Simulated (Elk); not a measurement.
## VAu4: spin-resolved bands and density of states

How do the spin channels of VAu4 fill?

Program: Elk 11.2.3 (patched build). Level of theory: PBEsol; all-electron APW+lo, Dirac cores, scalar-relativistic bands. Results are calculated unless marked as measured.

### Step 1. Starting point

It takes space group I4/m (No. 87, tetragonal). The conventional cell has a = 6.491 Å, b = 6.491 Å, c = 4.030 Å, α = 90.00°, β = 90.00°, γ = 90.00°. Nearest to V lie 12 Au at 2.86 to 2.90 Å. Nearest to Au lie 9 Au at 2.83 to 2.98 Å and 3 V at 2.86 to 2.90 Å. Farther neighbours are not listed.

As a file:

```cif
data_structure
_symmetry_space_group_name_H-M 'I4/m'
_symmetry_Int_Tables_number 87
_cell_length_a 6.4911
_cell_length_b 6.4911
_cell_length_c 4.0301
_cell_angle_alpha 90.000
_cell_angle_beta 90.000
_cell_angle_gamma 90.000
_cell_volume 169.80
loop_
_atom_site_label
_atom_site_type_symbol
_atom_site_symmetry_multiplicity
_atom_site_Wyckoff_symbol
_atom_site_fract_x
_atom_site_fract_y
_atom_site_fract_z
_atom_site_occupancy
V1 V 2 a 0.00000 0.00000 0.00000 1
Au1 Au 8 h 0.20474 0.39658 0.00000 1
```

The cell comes from a database of computed structures and need not be the stable phase.

### Step 2. The magnetic state

Bands and densities of states are read from a converged potential, so the magnetic state comes first.

This is the lowest of the starts that converged (ferro +).

Moments are seeded by fields in the spheres (the last three columns under atoms), set against the wanted direction and reduced each loop.

elk.in

```
tasks
  0
  33
  73

xctype
  22

rgkmax
  7.0

nempty
  8

swidth
  0.003

reducebf
  0.5

epsengy
  1e-05

maxscl
  100

lmaxi
  2

spinpol
  .true.

sppath
  './'

avec
  -6.13315371076 6.13315371076 3.80785109125
  6.13315371076 -6.13315371076 3.80785109125
  6.13315371076 6.13315371076 -3.80785109125

atoms
  2
  'V.in'
  1
  0.0000000000 0.0000000000 0.0000000000   0.000000 0.000000 -0.045000
  'Au.in'
  4
  0.6034164200 0.2047435500 0.8081599700   0.000000 0.000000 0.000000
  0.3965835800 0.7952564500 0.1918400300   0.000000 0.000000 0.000000
  0.2047435500 0.3965835800 0.6013271300   0.000000 0.000000 0.000000
  0.7952564500 0.6034164200 0.3986728700   0.000000 0.000000 0.000000

ngridk
  8 8 8

plot3d
  0 0 0
  1 0 0
  0 1 0
  0 0 1
  26 26 26
```

Command:

```console
OMP_NUM_THREADS=4 elk
```

Numbers of over 12 decimals in the logs are rounded to 6 here.

The log of the run:

```text
Warning(init1): few empty states an atom for a second variation :    8.000000000
 they are its basis, with spin, DFT+U, afieldc (12 by default), in Hartree-Fock and RDMFT; 30 and more for pressures
Warning(gndstate): core states of species 2 leak from the muffin-tin :   0.2178119975E-03

--- INFO.OUT ---
┌─────────────────────────┐
│ Elk code version 11.2.3 │
└─────────────────────────┘

All units are atomic (Hartree, Bohr, etc.)

┌─────────────────────────────────────────────────┐
│ Ground-state run starting from atomic densities │
└─────────────────────────────────────────────────┘

Lattice vectors :
  -6.133153711       6.133153711       3.807851091
   6.133153711      -6.133153711       3.807851091
   6.133153711       6.133153711      -3.807851091

Species : 1 (V)
 parameters loaded from : V.in
 name : vanadium
 nuclear charge    :   -23.00000000
 electronic charge :    23.00000000
 atomic mass :    92860.67382
 muffin-tin radius :    2.400000000
 number of radial points in muffin-tin :    993
 inner part over the whole radius :   0.9920165687E-02
 number on inner part of muffin-tin    :    699
 approximate nuclear radius :   0.6897515165E-04
 number of mesh points to nuclear radius :    327
 atomic positions (lattice), magnetic fields (Cartesian) :
  1 :   0.00000000  0.00000000  0.00000000    0.00000000  0.00000000 -0.04500000

Species : 2 (Au)
 parameters loaded from : Au.in
 name : gold
 nuclear charge    :   -79.00000000
 electronic charge :    79.00000000
 atomic mass :    359048.0562
 muffin-tin radius :    2.651947224
 number of radial points in muffin-tin :   1393
 inner part over the whole radius :   0.9965142308E-02
 number on inner part of muffin-tin    :    999
 approximate nuclear radius :   0.1033733540E-03
 number of mesh points to nuclear radius :    525
 atomic positions (lattice), magnetic fields (Cartesian) :
  1 :  -0.39658358  0.20474355 -0.19184003    0.00000000  0.00000000  0.00000000
  2 :   0.39658358 -0.20474355  0.19184003    0.00000000  0.00000000  0.00000000
  3 :   0.20474355  0.39658358 -0.39867287    0.00000000  0.00000000  0.00000000
  4 :  -0.20474355 -0.39658358  0.39867287    0.00000000  0.00000000  0.00000000

Total number of atoms per unit cell :    5
Total muffin-tin volume :    370.4009500
 ratio of muffin-tin to unit cell volume :   0.6464939208

Spin treatment :
 spin-polarised
 global magnetic field (Cartesian) :    0.000000000       0.000000000       0.000000000
 collinear magnetisation in z-direction

Number of Bravais lattice symmetries :   16
Number of crystal symmetries         :    8
Crystal has inversion symmetry
Real symmetric eigensolver will be used

k-point grid :      8     8     8
k-point offset :    0.000000000       0.000000000       0.000000000
k-point set is reduced with full crystal symmetry group
Total number of k-points :       78

Muffin-tin radius times maximum |G+k| :    7.000000000
 using average radius
Maximum |G+k| for APW functions       :    2.690695573
Maximum (1/2)|G+k|²                   :    3.619921334
Maximum |G| for potential and density :    12.00000000
Constant for pseudocharge density :    8
 order of it for each species :   15  15
 order of it for pair densities of each species (exact exchange by exxq0 0: 15) :    8  10
Radial integration step length :    1

G-vector grid sizes :     40    40    40
Number of G-vectors :    16723

Maximum angular momentum used for
 APW functions            :    8
 outer part of muffin-tin :    6
 inner part of muffin-tin :    2

Number of empty states         :     40
Total number of valence states :    218
Total number of core states    :    202

Third-order local-orbitals added for an l without core states : T
Total number of local-orbitals :    170

Exchange-correlation functional :     22     0     0
 PBEsol, Phys. Rev. Lett. 100, 136406 (2008)
 gradient requirement :    1
 generalised gradient approximation (GGA)

Smearing type :    3
 Fermi-Dirac
Smearing width :   0.3000000000E-02
Effective electronic temperature (K) :    947.3250744

Mixing type :    3
 Broyden mixing, J. Phys. A: Math. Gen. 17, L317 (1984)

Kohn-Sham potential initialised from atomic data

┌──────────────────────────────┐
│ Self-consistent loop started │
└──────────────────────────────┘

┌─────────────────┐
│ Loop number : 1 │
└─────────────────┘

Energies :
 Fermi                       :     0.144515
 sum of occupied eigenvalues :     -47431.015732016
 electron kinetic            :      88435.991703268
 core electron kinetic       :      84852.347750109
 Coulomb                     :     -164071.03212664
 Coulomb potential           :     -133998.47179291
 nuclear-nuclear             :     -7198.2454258253
 electron-nuclear            :     -179926.95749487
 Hartree                     :      23054.170794056
 Madelung                    :     -97071.796230183
 xc potential                :     -1868.4416397395
 xc effective B-field        :    -0.101824
 external B-field            :      0.000000
 exchange                    :     -1460.4029391385
 correlation                 :     -22.928541850463
 electron entropic           :    -0.45654302596675E-02
 total energy                :     -77118.376469789
 (external B-field energy excluded from total)

Density of states at Fermi energy :    157.3440593
 (states/Hartree/unit cell)

Estimated indirect band gap :   0.1436423530E-03
 from k-point 25 to k-point 38
Estimated direct band gap   :   0.1404442005E-02
 at k-point 47

Charges :
 core                        :    202.0000000
 valence                     :    137.0000000
 interstitial                :    6.607489439
 muffin-tins (core leakage)
  species : 1 (V)
   atom 1                    :    22.96748998     ( -0.2221803577E-06)
  species : 2 (Au)
   atom 1                    :    77.35625514     (  0.2427349593E-03)
   atom 2                    :    77.35625514     (  0.2427349593E-03)
   atom 3                    :    77.35625514     (  0.2427349593E-03)
   atom 4                    :    77.35625514     (  0.2427349593E-03)
 total in muffin-tins        :    332.3925106
 total calculated charge     :    338.9970738
 total charge                :    339.0000000
 error                       :   0.2926155578E-02

Moments :
 interstitial                :   0.8977486413E-01
 muffin-tins
  species : 1 (V)
   atom 1                    :    2.406737197
  species : 2 (Au)
   atom 1                    :   0.1789291637E-01
   atom 2                    :   0.1789291637E-01
   atom 3                    :   0.1789291637E-01
   atom 4                    :   0.1789291637E-01
 total in muffin-tins        :    2.478308863
 total moment                :    2.568083727

[... earlier loops left out ...]

┌──────────────────┐
│ Loop number : 22 │
└──────────────────┘

Energies :
 Fermi                       :     0.308706
 sum of occupied eigenvalues :     -47408.210334770
 electron kinetic            :      88476.399305107
 core electron kinetic       :      84856.318833583
 Coulomb                     :     -164110.10527247
 Coulomb potential           :     -133928.51778427
 nuclear-nuclear             :     -7198.2454258253
 electron-nuclear            :     -180076.85536938
 Hartree                     :      23164.995522740
 Madelung                    :     -97145.846380332
 xc potential                :     -1956.0302298542
 xc effective B-field        :    -0.61625644737231E-01
 external B-field            :      0.000000
 exchange                    :     -1462.2540052452
 correlation                 :     -22.950859402778
 electron entropic           :    -0.37593271115831E-02
 total energy                :     -77118.914591337
 (external B-field energy excluded from total)

Density of states at Fermi energy :    127.7336255
 (states/Hartree/unit cell)

Estimated indirect band gap :   0.4597094771E-04
 from k-point 19 to k-point 62
Estimated direct band gap   :   0.3506289819E-02
 at k-point 49

Charges :
 core                        :    202.0000000
 valence                     :    137.0000000
 interstitial                :    5.918247217
 muffin-tins (core leakage)
  species : 1 (V)
   atom 1                    :    21.34630812     ( -0.2221816509E-06)
  species : 2 (Au)
   atom 1                    :    77.93386116     (  0.2178119975E-03)
   atom 2                    :    77.93386116     (  0.2178119975E-03)
   atom 3                    :    77.93386116     (  0.2178119975E-03)
   atom 4                    :    77.93386116     (  0.2178119975E-03)
 total in muffin-tins        :    333.0817528
 total calculated charge     :    338.9970556
 total charge                :    339.0000000
 error                       :   0.2944409624E-02

Moments :
 interstitial                :   0.1532010875
 muffin-tins
  species : 1 (V)
   atom 1                    :    1.778921068
  species : 2 (Au)
   atom 1                    :  -0.3946194492E-02
   atom 2                    :  -0.3946194492E-02
   atom 3                    :  -0.3946194492E-02
   atom 4                    :  -0.3946194492E-02
 total in muffin-tins        :    1.763136291
 total moment                :    1.916337378

┌──────────────────────────────┐
│ Self-consistent loop stopped │
└──────────────────────────────┘

Warning : core states of species 2 leak from the muffin-tin :   0.2178119975E-03

Wrote STATE.OUT
```

Elapsed: 16 min, on 4 threads of Arm Neoverse V1, shared host; peak memory 0.82 GiB.

Spin moment in the muffin-tin sphere by atom:

```csv
atom,spin moment in the muffin-tin sphere (μB)
V1,1.78
Au2,0.00
Au3,0.00
Au4,0.00
Au5,0.00
```

Numbers from this step:

- density of states at the Fermi level: 4.694 states/eV/cell
- moment between the spheres: 0.1532 μB
- magnetization: 1.916 μB
- final state: ferromagnetic

### Step 3. Bands and density of states

The potential is kept. Point names follow a standard table for this cell's lattice and can differ from other conventions. The density of states is interpolated from the levels on the mesh (so its value at the Fermi level can differ from the smeared one of the ground-state run), and the bands are solved anew along a path of special points.

elk.in: that of step 2 with these lines changed.

```diff
@@ -1,5 +1,5 @@
 tasks
-  0
-  33
-  73
+  10
+  20
+  15
 
@@ -44,3 +44,3 @@
   1
-  0.0000000000 0.0000000000 0.0000000000   0.000000 0.000000 -0.045000
+  0.0000000000 0.0000000000 0.0000000000   0.000000 0.000000 -0.000045
   'Au.in'
@@ -55,7 +55,14 @@
 
-plot3d
-  0 0 0
-  1 0 0
-  0 1 0
-  0 0 1
-  26 26 26
+wplot
+  300 60 1
+  -0.35000 0.25000
+
+plot1d
+  7 84
+  0.00000000 0.00000000 0.00000000
+  -0.50000000 0.50000000 0.00000000
+  -0.50000000 0.50000000 0.50000000
+  0.00000000 0.00000000 0.00000000
+  -0.34636786 -0.34636786 0.34636786
+  -0.65363214 0.34636786 0.65363214
+  -0.50000000 0.50000000 0.50000000
```

Command:

```console
OMP_NUM_THREADS=4 elk
```

The log of the run:

```text
┌─────────────────────────────────┐
│ Elk code version 11.2.3 started │
└─────────────────────────────────┘

Info(readinput): the functional depends on the density's gradient
 muffin-tin radial points multiplied by    2.00000
 (not where nrmtscf is given)

┌───────────────────┐
│ Current task : 10 │
└───────────────────┘
Info(checkmt): changed muffin-tin radius of species 2 (Au) from   2.8000 to   2.6519

Info(writedos):
 Total density of states written to TDOS.OUT

 Partial density of states written to PDOS_Sss_Aaaaa.OUT
 for all species and atoms

 Spin-quantisation axis :    0.000000000       0.000000000       1.000000000

 Eigenvalues of a random matrix symmetrised with the site
 symmetries in the Yₗₘ basis written to ELMIREP.OUT for all
 species and atoms. Degenerate eigenvalues correspond to
 irreducible representations of each site symmetry group

 Interstitial density of states written to IDOS.OUT

 Fermi energy is at zero in plots

 DOS units are states/Hartree/unit cell

┌───────────────────┐
│ Current task : 20 │
└───────────────────┘

Info(bandstr):
 Band structure plot written to BAND.OUT

 Fermi energy is at zero in plot

 Vertex location lines written to BANDLINES.OUT

┌───────────────────┐
│ Current task : 15 │
└───────────────────┘

Warning(init1): few empty states an atom for a second variation :    8.000000000
 they are its basis, with spin, DFT+U, afieldc (12 by default), in Hartree-Fock and RDMFT; 30 and more for pressures

Info(writelsj):
 muffin-tin L, S and J expectation values written to LSJ.OUT

┌──────────────────┐
│ Elk code stopped │
└──────────────────┘
```

The job ended after 3.8 min (4 threads; peak memory 0.9 GiB).

Electronic bands along the path, in eV, zero at the Fermi level; # counts the bands kept:

```csv
point,up #25,up #26,up #27,up #28,down #22,down #23,down #24,down #25
Γ,0.07,0.07,1.68,1.68,-1.88,0.44,1.28,1.29
0.55 of the way,-0.06,0.18,0.25,1.55,-2.10,-0.14,1.07,1.08
X,-0.20,0.18,0.33,0.83,-2.31,0.59,0.87,0.95
halfway,-0.25,-0.02,0.28,0.39,-2.31,-1.23,-0.23,0.81
M,0.08,0.25,0.25,0.28,-2.12,-1.85,-1.85,1.26
halfway,-0.12,-0.08,0.22,0.65,-2.24,-1.36,0.75,1.00
Γ,0.07,0.07,1.68,1.68,-1.88,0.44,1.28,1.29
0.47 of the way,-0.52,-0.25,2.47,2.53,-0.45,-0.13,-0.13,0.77
Z,-0.50,0.06,0.09,0.46,-1.74,-1.59,-1.59,-0.32
0.47 of the way,-0.31,-0.20,0.07,0.36,-1.79,-1.04,-0.92,0.95
Z0,-0.50,0.06,0.09,0.46,-1.74,-1.59,-1.59,-0.32
halfway,-0.29,0.13,0.26,0.26,-1.79,-1.79,-1.65,-0.12
M,0.08,0.25,0.25,0.28,-2.12,-1.85,-1.85,1.26
```

The density of states has structure finer than the step of the table below, so its rows give means over 1 eV, whole bins alone (the curve runs from -9.52 to 6.75 eV). Peaks (eV: height): up -6.3: 5.58, -4.7: 6.19, -3.3: 6.76, -0.2: 5.65; down -6.1: 5.66, -4.7: 6.12, -3.2: 6.20, 1.5: 5.41; V1 d up -0.2: 3.91, 0.1: 3.13; V1 d down 1.5: 3.79; Au2 d up -6.3: 0.993, -5.2: 0.950, -4.7: 1.28, -3.3: 1.46.

Table of density of states by energy, zero at the Fermi level; means over each step; values in states/eV/cell:

```csv
energy (eV),up,down,V1 d up,V1 d down,Au2 d up,Au2 d down
-9,0.175,0.159,1.2e-4,8.1e-5,6.9e-4,6.6e-4
-8,0.449,0.441,0.00199,0.00134,0.0119,0.0116
-7,1.88,1.71,0.0288,0.0172,0.240,0.215
-6,4.53,4.59,0.0764,0.0487,0.841,0.860
-5,4.73,4.70,0.0687,0.0404,0.961,0.964
-4,4.64,4.62,0.126,0.0680,0.957,0.970
-3,3.93,4.01,0.120,0.0596,0.847,0.884
-2,2.19,1.82,0.229,0.0535,0.382,0.358
-1,1.32,1.08,0.569,0.185,0.0838,0.0949
0,3.15,0.729,2.18,0.228,0.131,0.0408
1,1.29,2.56,0.533,1.58,0.0687,0.0962
2,0.683,2.16,0.160,1.24,0.0368,0.0785
3,0.745,0.731,0.144,0.298,0.0315,0.0250
4,0.776,0.906,0.0965,0.251,0.0334,0.0309
5,0.896,0.913,0.0756,0.148,0.0336,0.0316
6,0.741,0.807,0.0434,0.0797,0.0257,0.0261
```

### Step 4. What came out

- state: ferromagnetic
- largest moment: 1.78 μB

Right at the Fermi level (the table gives means over its steps) the density of states is 4.1 states/eV a cell for spin up and 0.65 for spin down. Within the window shown, the centres of the V1 d states of the two spins lie 1.5 eV apart, a rough measure of the splitting of the spins. The state is the lowest of the starts that converged; no opposed start was among them. These are Kohn–Sham levels without spin–orbit coupling.

[Logs and program files are shortened in this print: banners, set-up blocks, solver, clock and traceback lines can be left out without a mark of their own.]

[Logs are printed without paths, hosts, clocks, repeated set-up lines and the standing remarks that a program may print on its own settings, such as how far it seeks lower states.]

[Hosts, paths, dates, database ids (printed as entryN), source tags and the programs' standing remarks are cut or masked in the printed files.]

[Where a cell is said to come from a database of computed structures, the database is the Materials Project.]
